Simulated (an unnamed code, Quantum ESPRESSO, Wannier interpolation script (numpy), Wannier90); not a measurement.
# Spin Hall response of InTe

Wanted: a Wannier model of InTe with spin–orbit coupling and its spin Hall conductivity.

Main program and level: unnamed code; PBE, plane waves, spinors with spin–orbit coupling; Wannier interpolation.

Most raw output is cut from this account.

## (1) Starting point

Symmetry: Fm-3m, No. 225, cubic system. Conventional cell: a = 6.160 Å, b = 6.160 Å, c = 6.160 Å, α = 90.00°, β = 90.00°, γ = 90.00°. Nearest to In lie 6 Te at 3.08 Å. Te has 6 In at 3.08 Å nearest. Farther neighbours and most contacts between anions are not listed.

Coordinates:

```cif
data_structure
_symmetry_space_group_name_H-M 'P 1'
_symmetry_Int_Tables_number 1
_cell_length_a 4.3558
_cell_length_b 4.3558
_cell_length_c 4.3558
_cell_angle_alpha 60.000
_cell_angle_beta 60.000
_cell_angle_gamma 60.000
_cell_volume 58.44
loop_
_atom_site_label
_atom_site_type_symbol
_atom_site_fract_x
_atom_site_fract_y
_atom_site_fract_z
_atom_site_occupancy
In1 In 0.00000 0.00000 0.00000 1
Te2 Te 0.50000 0.50000 0.50000 1
```

The cell is taken from the Crystallography Open Database. 

## (2) The state with spin–orbit coupling

Without spin–orbit coupling the spin Hall conductivity of a non-magnetic crystal vanishes, so the run uses two-component states. It also sets the energy scale for the windows of the Wannier step. A path through the zone is solved too, as a test for the model.

File input.yaml:

```yaml
crystal:
  lattice:
    - [0.0, 3.08, 3.08]
    - [3.08, 0.0, 3.08]
    - [3.08, 3.08, 0.0]
  atoms:
    - { symbol: In, position: [0.0, 0.0, 0.0] }
    - { symbol: Te, position: [0.5, 0.5, 0.5] }
kpoints:
  mp_grid: { grid: [6, 6, 6] }
  band_path:
    path:
      - [0.0, 0.0, 0.0]
      - [0.5, 0.0, 0.5]
      - [0.625, 0.25, 0.625]
      - [0.375, 0.375, 0.75]
      - [0.0, 0.0, 0.0]
      - [0.5, 0.5, 0.5]
    npoints: 15
scf:
  occupations: { method: fermi_dirac, width: 0.05 }
  n_extra_bands: 9
  max_iter: 120
hamiltonian:
  xc: pbe
magnetization:
  noncollinear: true
  spin_orbit: true
output:
  write_bands: true
  eigenvalues: true
checkpoint:
  write: ck
```

Launch:

```
> dft run input.yaml --threads 2 --pin off --max-ram 6144MiB --backend cpu --events-out ev --progress --plain --runs-dir out
```

Run time: 12 s. Hardware: 2 threads of Arm Neoverse V2, shared host; peak memory 0.48 GiB; 22 s of CPU time.

Read from the output:

* Fermi energy: 9.755 eV

The run, held to time reversal, converged; its Fermi energy lies at 9.75 eV on this program's zero.

## (3) Overlaps and projections

Hall sums need up to millions of k-points, far too many to solve directly. Wannier functions carry the Hamiltonian from a coarse mesh to any point. States in the frozen window are kept exactly on the mesh, and the wide outer window gives the s and p orbitals states to project on.

Trial orbitals: In 5s, In 5p, Te 5s and Te 5p (16 spinor functions). The windows are counted from the Fermi energy of the run before: outer to 12.4 eV above it, frozen to 1.9 eV.

input.yaml, the sections that differ from step 2:

```yaml
kpoints:
  mp_grid: { grid: [6, 6, 6] }
checkpoint:
  read: ck
output:
  wannier:
    kmesh: [4, 4, 4]
    projections:
      - { species: In, l: s, shell: 5 }
      - { species: In, l: p, shell: 5 }
      - { species: Te, l: s, shell: 5 }
      - { species: Te, l: p, shell: 5 }
    seedname: w
    disentanglement: { window: [-2.86, 22.14], frozen_window: [-2.86, 11.71] }
# crystal, scf, hamiltonian, magnetization: as in step 2
```

Run time: 15 s. Hardware: 2 threads; peak memory 0.58 GiB.

The run warns that some states missed the solver's threshold; the test on the path below shows whether that reached the model.

The run wrote the overlaps, projections and energies for the next step.

## (4) Berry-phase sums

Now the model is summed over the zone. Several meshes show the convergence; the finer ones use the symmetry of the state to skip equivalent points.

A script picks the subspace from the projections, lowers the spread by a short descent, and takes spin and orbital operators from the orthonormalised projections. Pairs of states closer than 0.02 eV are damped in the spin and orbital sums (the key broadening serves the optics alone). Meshes are rounded to multiples of the Wannier mesh, and the results are averaged over the point group, which imposes its zeros and equalities. The tops of the windows are set anew from the energies on the Wannier mesh. 

File berry.in:

```
seed = w
model = projections
fermi_energy = 9.75471
temperature = 300
threads = 2
electrons = 9
meshes = 28 28 28  60 60 60  88 88 88
reduce_mesh = true
outer_window = -2.86 19.87
frozen_window = -2.86 11.96
subspace_iterations = 15
spread_steps = 150
start = atomic
broadening = 0.1
bands_file = bands.tsv
path = 0 0 0  0.5 0 0.5  0.625 0.25 0.625  0.375 0.375 0.75  0 0 0  0.5 0.5 0.5
check_window = 1.5
```

Launch:

```
> python berry.py berry.in
```

Elapsed: 13 s, on 2 threads; peak memory 0.15 GiB; 23 s of CPU time.

Counting electrons on the dense mesh moves the Fermi energy by +167 meV from the typed one; the mesh and smearing of the self-consistent run and the miss of the model all enter. All sums of the script use the moved value.

The model follows the run's bands within 1.5 eV of the Fermi energy to 16 meV r.m.s. and 52 meV at worst, inside the 50 and 400 meV that were set as limits.

Wannier model against the run's bands. The electronic bands at the labelled points (eV, zero at the Fermi level of the self-consistent run; # counts the bands kept):

```
          point     #3     #4     #5     #6     #7     #8    #9   #10
              Γ  -2.04  -2.04  -1.20  -1.20  -1.20  -1.20  4.98  4.98
0.47 of the way  -2.60  -2.60  -2.08  -2.08  -0.21  -0.21  3.56  3.56
              X  -3.84  -3.84  -3.37  -3.37  -2.90  -2.90  6.69  6.69
0.47 of the way  -4.62  -4.62  -3.05  -3.05  -2.31  -2.31  6.18  6.18
              U  -4.75  -4.75  -2.59  -2.59  -1.27  -1.27  4.76  4.76
0.47 of the way  -4.05  -4.05  -3.55  -3.55   0.40   0.40  2.56  2.56
              K  -4.75  -4.75  -2.59  -2.59  -1.27  -1.27  4.76  4.76
0.47 of the way  -3.00  -3.00  -1.08  -1.08   1.44   1.44  2.14  2.14
              Γ  -2.04  -2.04  -1.20  -1.20  -1.20  -1.20  4.98  4.98
0.53 of the way  -1.71  -1.71  -1.11  -1.11   0.86   0.86  2.93  2.93
              L  -1.55  -1.55  -0.96  -0.96   1.26   1.26  2.00  2.00
```

The same for DFT:

```
point     #3     #4     #5     #6     #7     #8    #9   #10
    Γ  -2.04  -2.04  -1.20  -1.20  -1.20  -1.20  4.98  4.98
    X  -3.84  -3.84  -3.37  -3.37  -2.90  -2.90  2.93  2.93
    U  -4.69  -4.69  -2.63  -2.63  -1.26  -1.26  4.15  4.15
    K  -4.69  -4.69  -2.63  -2.63  -1.26  -1.26  4.15  4.15
    Γ  -2.04  -2.04  -1.20  -1.20  -1.20  -1.20  4.98  4.98
    L  -1.55  -1.55  -0.96  -0.96   1.26   1.26  2.00  2.00
```

On the meshes from coarse to fine the spin Hall component z:xy at 300 K reads 61, 61 and 61 (hbar/e) S/cm. The last step changes it by under 1 %, so at the Fermi energy the sum has settled for this model.

T = 300 K, mesh [88, 88, 88]. The spin Hall conductivity, z:xy = x:yz = y:zx by shift of the Fermi energy, zero at the neutral filling:

```
shift of the Fermi energy (eV)  spin Hall conductivity, z:xy = x:yz = y:zx ((hbar/e) S/cm)
                         -1.50                                                         269
                         -1.40                                                         163
                         -1.30                                                        70.9
                         -1.20                                                        63.2
                         -1.10                                                        64.3
                         -1.00                                                        65.5
                         -0.90                                                        65.9
                         -0.80                                                        65.7
                         -0.65                                                        64.7
                         -0.55                                                        63.8
                         -0.45                                                        62.8
                         -0.35                                                        61.9
                         -0.25                                                          61
                         -0.15                                                        60.5
                         -0.05                                                        60.5
                          0.00                                                        60.8
                          0.05                                                        61.4
                          0.15                                                        64.2
                          0.25                                                        71.1
                          0.35                                                        79.2
                          0.45                                                        86.9
                          0.55                                                          97
                          0.65                                                         110
                          0.80                                                         137
                          0.90                                                         162
                          1.00                                                         200
                          1.10                                                         270
                          1.20                                                         415
                          1.30                                                         554
                          1.40                                                         566
                          1.50                                                         464
```

## (5) A changed input

The frozen window is ended under the Fermi energy on purpose, to show what it protects.

Edit berry.in of step 4 so:

```diff
@@ -6,6 +6,5 @@
 electrons = 9
-meshes = 28 28 28  60 60 60  88 88 88
+meshes = 28 28 28  60 60 60
 reduce_mesh = true
 outer_window = -2.86 19.87
-frozen_window = -2.86 11.96
 subspace_iterations = 15
@@ -14,2 +13,3 @@
 broadening = 0.1
+frozen_window = -2.86 9.25
 bands_file = bands.tsv
```

Launch:

```
> python berry.py berry.in
```

The job ended after 7.6 s (2 threads; peak memory 0.15 GiB; 13 s of CPU time).

Numbers from this step:

- gauge-invariant spread: 27.19 Å²
- miss along the path near the Fermi energy, r.m.s.: 0.06320 eV
- miss along the path near the Fermi energy, largest: 0.2071 eV
- total spread: 39.14 Å²

The miss along the path goes from 16 to 63 meV r.m.s. This model isn't held to the run's states at the Fermi energy, so its sums don't count.

## (6) Another try

One choice of the model is changed to see whether the results hang on it: a long subspace iteration.

Edit berry.in of step 5 so:

```diff
@@ -9,3 +9,3 @@
 outer_window = -2.86 19.87
-subspace_iterations = 15
+frozen_window = -2.86 11.96
 spread_steps = 150
@@ -13,3 +13,3 @@
 broadening = 0.1
-frozen_window = -2.86 9.25
+subspace_iterations = 120
 bands_file = bands.tsv
```

Launch:

```
> python berry.py berry.in
```

It took 7.5 s on 2 threads; peak memory 0.15 GiB.

This step gave:

```yaml
gauge_invariant_spread: 27.52 Å²
miss_along_the_path_near_the_fermi_energy_r_m_s: 0.01639 eV
miss_along_the_path_near_the_fermi_energy_largest: 0.05182 eV
total_spread: 39.42 Å²
```

On the same mesh the spin Hall value goes from 60.7 to 61 (hbar/e) S/cm, a change of 0.49 %, so on this mesh it hardly hangs on this choice.

## (7) By hand

The volume an atom is 29.22 Å³, and its cube root, d = 3.08 Å, serves as a length scale. One conductance quantum over that length gives (e²/h)/d = 3.874×10⁻⁵ S / 3.08×10⁻⁸ cm = 1258 S/cm. The computed 61 (ħ/e) × S/cm is 0.05 of that. For a sample with a resistivity of 50 μΩ cm (σ = 2×10⁴ S/cm, a value assumed for the example) the spin Hall angle, θ = (2e/ħ) σ_s/σ, would be 2 × 61/20000 = 0.61 %; authors who leave out the factor 2 quote half of that.

## (8) Results

- spin Hall conductivity z:xy (spin:current,field) at 300 K: 61 (hbar/e) S/cm
- orbital Hall conductivity z:xy at 300 K, atom-centred L of all projected shells: -607 (hbar/e) S/cm
- Wannier functions: 16, miss along the path 16 meV r.m.s. near the Fermi energy

In words: The spin Hall conductivity z:xy is 61 (hbar/e) S/cm, a small value. A chain in a second program was run too; it failed a check of its levels or files and is left out. Only the intrinsic part is computed; wherever there are carriers, scattering adds side-jump and skew parts of either sign.

[Logs and program files are shortened in this print: banners, set-up blocks, solver, clock and traceback lines can be left out without a mark of their own.]

[Logs are printed without paths, hosts, clocks, repeated set-up lines and the standing remarks that a program may print on its own settings, such as how far it seeks lower states.]

[Hosts, paths, dates, database ids (printed as entryN), source tags and the programs' standing remarks are cut or masked in the printed files.]

[Where a cell is said to come from a database of computed structures, the database is the Materials Project.]

[Lattice constants of own cells that a recipe calls measured were typed without a cited source.]

[This study's Quantum ESPRESSO runs used version 7.5.]
